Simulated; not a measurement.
# Quasiparticle gap of GaS (layers cut from the bulk crystal), part 2 of 2

Wanted: the fundamental gap of GaS (layers cut from the bulk crystal) with a many-body correction, and what it costs.

PBEsol, then G0W0 on it, plane waves, PAW. Known limits of the many-body steps: not at the basis limit; coarse mesh for a sheet; no spin-orbit coupling.

So far. Step 3 (Bands along the symmetry lines): The gap is indirect, with the least direct gap 0.15 eV higher.

### Step 4. The quasiparticle correction

Now the one-shot GW correction: screening in the RPA, then the self-energy of the levels asked for. This step takes PAW set soft_1 files.

This step: G0W0 on PBEsol, plane waves, PAW; PAW set soft_1.

Contents of input.yaml:

```yaml
crystal:
  lattice:
    - [3.5480362344, 0.0, 0.0]
    - [-1.7740181172, 3.0726895126, 0.0]
    - [0.0, 0.0, 32.4]
  atoms:
    - { symbol: S, position: [0.7619484642, 0.2380515358, 0.4289534017] }
    - { symbol: Ga, position: [0.0952817975, 0.9047182025, 0.4626543761] }
    - { symbol: Ga, position: [0.0952817975, 0.9047182025, 0.5373456239] }
    - { symbol: S, position: [0.4286151308, 0.5713848692, 0.5710465983] }
  periodic: [true, true, false]
kpoints:
  mp_grid: { grid: [6, 6, 1] }
hamiltonian:
  xc: pbesol
  pseudopotentials: { kind: paw, paw: { folder: soft_1 }, xc_functional: pbe }
scf:
  occupations: { method: fixed }
  convergence: { dr2_threshold: 1.0e-10 }
gw:
  n_empty_bands: 283
  ecut_chi: 50.0
  qp_bands: [v2, c2]
  qp_kpoints: band_edges
  screening: { model: contour_deformation }
```

Command:

```
$ dft run input.yaml --threads 4 --pin off --max-ram 17510MiB --backend cpu --events-out ev --progress --plain --runs-dir out
```

Numbers of over 12 decimals in the logs are rounded to 6 here.

What it wrote:

```text
[...]
Crystal: 4 atoms, lattice volume = 353.225 Å³
Basis set: ecut = 420 eV, 6811 PW (Γ)
Bands: 23, of which v1, the nominal top of the filled ones, is band 19 counted from 1 (18 counted from 0)
Symmetry: 12 space group operations
[...]
k-points: 7 of 36
[...]
SCF iter   1: F=—  HF=-9259.193004 eV  |F-HF|=—  |Δ(HF+E_count)|=         —  Δρ=2.07e-2  dr2=1.57e0  ethr=3.10e-3  ⟨swp⟩=7.0  Hψ=870  notcnv=0  defer=14
[...]
SCF iter  11: F=-9258.778177 eV  HF=-9258.778177 eV  |F-HF|=0.00e0  |Δ(HF+E_count)|=  1.09e-10  Δρ=4.19e-8  dr2=5.12e-12  ethr=1.00e-12  ⟨swp⟩=14.7  Hψ=1092  notcnv=0
SCF 1 converged in 11 iterations: F = -9258.778177 eV  dr2 = 5.12e-12
[...]
G₀W₀ screening: q 1/7
[... further progress lines ...]
SCF converged after 11 iterations
Free energy (F): -9258.778177 eV
[...]
Internal energy: -9258.778177 eV  (E = F + TS)
E sigma→0 (E₀):  -9258.778177 eV
Fermi energy:    -6.270249 eV
[...]
--- Band table (eV; the first three rows and the last of 7) ---
  k-point 0: bands = [... 15 lower, -7.0128, -6.9395, -6.9395, -6.3802, -3.5579, -2.4543, -0.8057, -0.8057]
  k-point 1: bands = [... 15 lower, -8.3691, -7.4440, -7.3042, -6.2702, -2.7128, -1.9361, -1.4143, -0.3747]
  k-point 2: bands = [... 15 lower, -8.5949, -8.1201, -7.9119, -6.6439, -3.4550, -2.8084, -2.2138, -0.1753]
  k-point 6: bands = [... 15 lower, -10.3726, -8.1900, -8.1900, -7.6740, -2.8476, -2.8476, -2.2462, 1.2268]
--- G₀W₀: contour deformation, 6 samples at zero and on the imaginary axis and 2 off it, 36 q-points, 283 empty bands' worth ---
  eigenvalues of the whole cell's RPA ε∞ on this k-mesh (on a slab, of 1 + 4πα/V) = 1.1880, 2.4435, 2.4435; static W/v taken at q = 0 is 0.580000
  gw.qp_kpoints: band_edges: 7 of 7 stored k-points solved, in 1 pass; an edge of the gap read off the rows below is read off those points alone
    ik  band        ε_KS         Σx   Σc(E_QP)       V_xc       Z   E_QP_lin       E_QP  E_QP is
     0    18     -6.9395   -19.3155     2.1242   -16.6650  0.7608    -7.4703    -7.4658  root
     0    19     -6.3802   -16.4210     1.7135   -14.0641  0.7661    -7.0303    -7.0235  root
     0    20     -3.5579    -9.9247    -3.3678   -14.3981  0.7906    -2.4342    -2.4523  root
     0    21     -2.4543    -8.8869    -3.7281   -13.7551  0.7892    -1.2915    -1.3141  root
     1    18     -7.3042   -19.0729     2.2097   -16.3089  0.7579    -7.8638    -7.8585  root
     1    19     -6.2702   -16.6835     1.7067   -14.3674  0.7668    -6.8855    -6.8796  root
     1    20     -2.7128    -9.5032    -3.5378   -14.1765  0.7837    -1.5552    -1.5773  root
     1    21     -1.9361    -9.0058    -3.7460   -13.9043  0.7757    -0.7550    -0.7837  root
     2    18     -7.9119   -18.8054     2.3863   -15.8205  0.7521    -8.5174    -8.5104  root
     2    19     -6.6439   -16.8758     1.7560   -14.5350  0.7642    -7.2343    -7.2287  root
     2    20     -3.4550    -8.0875    -3.2764   -12.2153  0.7917    -2.5928    -2.6035  root
     2    21     -2.8084    -9.2526    -3.4863   -13.8964  0.7825    -1.6280    -1.6510  root
     3    18     -8.1717   -18.7144     2.4670   -15.6332  0.7494    -8.7937    -8.7859  root
     3    19     -7.1986   -16.8466     1.9858   -14.2437  0.7571    -7.8228    -7.8157  root
     3    20     -3.5910    -8.4889    -3.1353   -12.3688  0.7889    -2.8385    -2.8464  root
     3    21     -3.4035    -9.2162    -3.3252   -13.6627  0.7876    -2.2627    -2.2823  root
     4    18     -8.3683   -18.0949     2.4352   -15.0384  0.7458    -8.9986    -8.9895  root
     4    19     -6.3850   -17.0207     1.7418   -14.6987  0.7657    -6.9705    -6.9652  root
     4    20     -2.4648    -8.2092    -3.4575   -12.5613  0.7832    -1.5560    -1.5702  root
     4    21     -2.1216   -10.5043    -3.6875   -15.4774  0.7693    -0.8000    -0.8360  root
     5    18     -8.2649   -17.8600     2.7534   -14.4303  0.7285    -8.9576    -8.9412  root
     5    19     -7.0626   -16.8061     1.8657   -14.3388  0.7616    -7.6706    -7.6642  root
     5    20     -3.1526    -8.0660    -3.2642   -12.1224  0.7867    -2.3505    -2.3603  root
     5    21     -2.4695    -9.8948    -3.5188   -14.5773  0.7769    -1.2805    -1.3058  root
     6    18     -8.1900   -17.7903     2.7292   -14.3820  0.7289    -8.8854    -8.8691  root
     6    19     -7.6740   -15.9757     1.7500   -13.5984  0.7664    -8.3083    -8.3014  root
     6    20     -2.8476    -7.4781    -3.3754   -11.6107  0.7855    -2.0810    -2.0905  root
     6    21     -2.8476    -7.4781    -3.3754   -11.6107  0.7855    -2.0810    -2.0905  root
```

Elapsed: 69 s, on 4 threads of Arm Neoverse V2, shared host; peak memory 1.8 GiB.

Numbers from this step:

```yaml
bands_summed: 302
plane_waves_in_the_screening_matrix: 265
q_points_in_the_mesh: 36
g0w0_gap_on_the_mesh: 4.033 eV
k_of_the_valence_top: 0, 0.1667, 0
k_of_the_conduction_bottom: 0, -0.5, 0
starting_gap_on_the_mesh: 2.679 eV
z_at_the_valence_top: 0.7668
z_at_the_conduction_bottom: 0.7889
least_direct_g0w0_gap_on_the_computed_points: 4.571 eV
```

The gap on the mesh goes from 2.68 eV to 4.03 eV, a correction of +1.35 eV. Between the two edge states, bare exchange in place of the xc potential would open the gap by 6.20 eV, and correlation takes back 4.84 eV.

Limits: finite bands, cutoff and mesh; coarse mesh for a sheet; no spin-orbit coupling. v1 is the top filled band, c1 the lowest empty one. Levels before and after the correction, in eV, zero at the valence-band top of each column:

```
           conduction bottom  valence top
Kohn-Sham               2.68         0.00
     G0W0               4.03         0.00
```

```
                    level  occupation  energy (eV)
Kohn-Sham  (0 0.167 0) v2           2       -1.034
Kohn-Sham  (0 0.167 0) v1           2        0.000
Kohn-Sham  (0 0.167 0) c1           0        3.557
Kohn-Sham  (0 0.167 0) c2           0        4.334
Kohn-Sham   (0 -0.5 0) v2           2       -1.901
Kohn-Sham   (0 -0.5 0) v1           2       -0.928
Kohn-Sham   (0 -0.5 0) c1           0        2.679
Kohn-Sham   (0 -0.5 0) c2           0        2.867
     G0W0  (0 0.167 0) v2           2       -0.979
     G0W0  (0 0.167 0) v1           2        0.000
     G0W0  (0 0.167 0) c1           0        5.302
     G0W0  (0 0.167 0) c2           0        6.096
     G0W0   (0 -0.5 0) v2           2       -1.906
     G0W0   (0 -0.5 0) v1           2       -0.936
     G0W0   (0 -0.5 0) c1           0        4.033
     G0W0   (0 -0.5 0) c2           0        4.597
```

The parts of the quasiparticle energy at the two band edges (eV; QP = start + Σx + Σc − Vxc):

```
 run               edge  start      Σx     Σc     Vxc     Z     QP
G0W0        valence top  -6.27  -16.68   1.71  -14.37  0.77  -6.88
G0W0  conduction bottom  -3.59   -8.49  -3.14  -12.37  0.79  -2.85
```

The mesh misses an edge: the PBEsol gap is 2.68 eV on it and 2.67 eV over path and its own mesh together. Taking the shift of +1.35 eV as rigid gives 4.03 eV for the zone.

### Step 5. Spin-orbit coupling

Spin-orbit coupling can split or shift the edges; a non-collinear run measures by how much.

This step: DFT, PBEsol with spin-orbit coupling, plane waves, PAW; PAW set soft_1.

Contents of input.yaml:

```yaml
crystal:
  lattice:
    - [3.5480362344, 0.0, 0.0]
    - [-1.7740181172, 3.0726895126, 0.0]
    - [0.0, 0.0, 32.4]
  atoms:
    - { symbol: S, position: [0.7619484642, 0.2380515358, 0.4289534017] }
    - { symbol: Ga, position: [0.0952817975, 0.9047182025, 0.4626543761] }
    - { symbol: Ga, position: [0.0952817975, 0.9047182025, 0.5373456239] }
    - { symbol: S, position: [0.4286151308, 0.5713848692, 0.5710465983] }
  periodic: [true, true, false]
kpoints:
  mp_grid: { grid: [6, 6, 1] }
  band_path:
    path:
      - [0.0, 0.0, 0.0]
      - [0.5, 0.0, 0.0]
      - [0.3333333333, 0.3333333333, 0.0]
      - [0.1, 0.1, 0.0]
    npoints: 1
hamiltonian:
  xc: pbesol
  pseudopotentials: { kind: paw_fr, paw: { folder: soft_1 }, xc_functional: pbe }
scf:
  occupations: { method: fixed }
  n_extra_bands: 10
magnetization:
  noncollinear: true
  spin_orbit: true
output:
  eigenvalues: true
  forces: true
  stress: true
  write_density: true
  write_potential: true
  elf: true
  volumetric_format: npy
```

What it wrote:

```text
[...]
non-collinear run that drives no moment, with spin-orbit: no starting moment large enough to seed its density (crystal.atoms[].spin), no starting occupations that ask for one, no magnetisation constraint and no magnetic field, so the semilocal B_xc is pinned to zero
Crystal: 4 atoms, lattice volume = 353.225 Å³
Basis set: ecut = 420 eV, 6811 PW (Γ), exchange–correlation on 48×48×450 points (8 copies of the dense FFT grid, shifted against one another)
Bands: 48, of which v1, the nominal top of the filled ones, is band 38 counted from 1 (37 counted from 0)
Symmetry: 12 space group operations + 12 with time reversal
[...]
k-points: 7 of 36
Projection manifold: j_resolved (fully-relativistic pseudo-atomic orbitals)
[...]
SCF iter   1: F=—  HF=-9259.349085 eV  |F-HF|=—  |Δ(HF+E_count)|=         —  Δρ=2.07e-2  dr2=1.57e0  dr2_m=0.00e0 (ungated)  ethr=3.10e-3  |M|=0.00e0 ∫|m|=0.00e0 μB  |m|>n=0.0e0 m-floor=0.0e0 τ_xc=0.0e0  β_m=0.30  ⟨swp⟩=7.1  Hψ=918  notcnv=0  defer=40
[...]
spin=Noncollinear: Resta preconditioning applied to the charge; magnetization (m_x, m_y, m_z) channels mix plain (no charge-response kernel on spin).
SCF iter   2: F=—  HF=-9259.019902 eV  |F-HF|=—  |Δ(HF+E_count)|=   3.29e-1  Δρ=1.37e-2  dr2=4.90e-1  dr2_m=0.00e0 (ungated)  ethr=3.10e-3  |M|=0.00e0 ∫|m|=0.00e0 μB  |m|>n=0.0e0 m-floor=0.0e0 τ_xc=0.0e0  β_m=0.46  ⟨swp⟩=3.1  Hψ=282  notcnv=0  defer=42
[...]
SCF iter   9: F=-9258.940406 eV  HF=-9258.940406 eV  |F-HF|=3.36e-8  |Δ(HF+E_count)|=   2.17e-7  Δρ=2.35e-6  dr2=2.72e-8  dr2_m=0.00e0 (ungated)  ethr=2.63e-10  |M|=0.00e0 ∫|m|=0.00e0 μB  |m|>n=0.0e0 m-floor=0.0e0 τ_xc=0.0e0  ⟨swp⟩=35.3  Hψ=2294  notcnv=0
SCF 1 converged in 9 iterations: F = -9258.940406 eV  dr2 = 2.72e-8
[...]
SCF converged after 9 iterations
Magnetization: |M| = 0.0000 μB,  M = (+0.0000, +0.0000, +0.0000) μB
Absolute magnetization: 0.0000 μB (∫|m|)
  site 0: m = (+0.0000, +0.0000, +0.0000) μB, |m| = 0.0000 μB  (R = 0.96 Å)
  site 1: m = (+0.0000, +0.0000, +0.0000) μB, |m| = 0.0000 μB  (R = 0.96 Å)
  site 2: m = (+0.0000, +0.0000, +0.0000) μB, |m| = 0.0000 μB  (R = 0.96 Å)
  site 3: m = (+0.0000, +0.0000, +0.0000) μB, |m| = 0.0000 μB  (R = 0.96 Å)
Free energy (F): -9258.940406 eV
[...]
Internal energy: -9258.940406 eV  (E = F + TS)
E sigma→0 (E₀):  -9258.940406 eV
Fermi energy:    -6.269135 eV
[...]
--- Forces (eV/Å), atoms counted from 1 ---
  atom   1  S      0.00000000     0.00000000    -0.05000266
  atom   2  Ga     0.00000000     0.00000000    -0.03186363
  atom   3  Ga     0.00000000    -0.00000000     0.03186363
  atom   4  S     -0.00000000    -0.00000000     0.05000266
  max |Σ_I F_I| component: 6.94e-18 eV/Å
--- 2D stress c σ (N/m, compression-positive) ---
        1.037524       0.000000       0.000000
        0.000000       1.037524       0.000000
        0.000000       0.000000       0.000000
  P = ½ c Tr σ = 1.0375 N/m
--- Band table (eV; the first three rows and the last of 7) ---
  k-point 0: bands = [... 34 lower, -6.9042, -6.9042, -6.3763, -6.3763, -3.5575, -3.5575, -2.4557, -2.4557, ... 6 higher]
  k-point 1: bands = [... 34 lower, -7.3047, -7.3047, -6.2691, -6.2691, -2.7131, -2.7131, -1.9367, -1.9367, ... 6 higher]
  k-point 2: bands = [... 34 lower, -7.9125, -7.9125, -6.6432, -6.6432, -3.4550, -3.4550, -2.8080, -2.8080, ... 6 higher]
  k-point 6: bands = [... 34 lower, -8.1815, -8.1815, -7.6741, -7.6741, -2.8610, -2.8610, -2.8337, -2.8337, ... 6 higher]
  ° read free of the cell's end (the report's vacuum.weakly_bound_levels)
```

The job ended after 13 s (4 threads; peak memory 1.3 GiB; 51 s of CPU time).

This step gave:

| Item | Value |
| --- | --- |
| gap | 2.671 eV |
| valence top at | k = (0.100, 0.100, 0.000) |
| conduction bottom at | M |
| least direct gap | 2.819 eV |
| cell height | 32.4 Å |
| thickness between outer atoms | 4.604 Å |
| ionisation potential (top face) | 6.262 eV |
| electron affinity (top face) | 3.591 eV |

The gap is that of PBEsol.

With spin-orbit coupling the PBEsol gap goes from 2.672 eV to 2.671 eV, a change of −0.001 eV, read at the same corners and edge points and on the mesh. Added to the G0W0 gap, 4.026 eV (4.033 eV on the mesh, less 0.007 eV for edges off it), it gives 4.025 eV.

### Step 6. What came out

```yaml
pbesol_gap: 2.67 eV, indirect
g0w0_gap_on_the_mesh: 4.03 eV, from k = (0.000, 0.167, 0.000) to k = (0.000, -0.500, 0.000)
g0w0_gap_over_the_zone_rigid_shift: 4.03 eV
with_the_spin_orbit_change: 4.03 eV
gw_settings: 6×6×1 mesh, 283 empty bands, screening to 50 eV, PAW set soft_1 files
known_limits: not at the basis limit; coarse mesh for a sheet
```

What this shows: The correction moves the gap on the mesh from 2.68 eV to 4.03 eV (+1.35 eV): the valence edge shifts by −0.61 eV and the conduction edge by +0.74 eV on the run's own scale; in a sheet such absolute shifts are far from their band limit. Z is 0.77 and 0.79 at the edges, as usual for well-defined quasiparticles. The GW step took 69 s, about 22 times the 3.1 s of the PBEsol step. The run is at finite bands, cutoff and mesh; with a second rung (137 bands and 28 eV gave 3.97 eV, 302 bands and 50 eV 4.03 eV), a line in one over the bands estimates the limit at 4.09 eV on this mesh. The mesh in the plane is coarse for a sheet; gap and any exciton binding can still move on denser ones.

[Paths, hosts, dates, memory and timing lines, banners, echoed tables and standing remarks are left out of the program output.]

[Logs are printed without paths, hosts, clocks, repeated set-up lines and the standing remarks that a program may print on its own settings, such as how far it seeks lower states.]

[Runs of the session that timed out or met a known fault of the program may be left out.]

[Cells called generated may have been cut or substituted from an entry of the Crystallography Open Database or the Materials Project.]

[Hosts, paths, dates, database ids (printed as entryN), source tags and the programs' standing remarks are cut or masked in the printed files.]
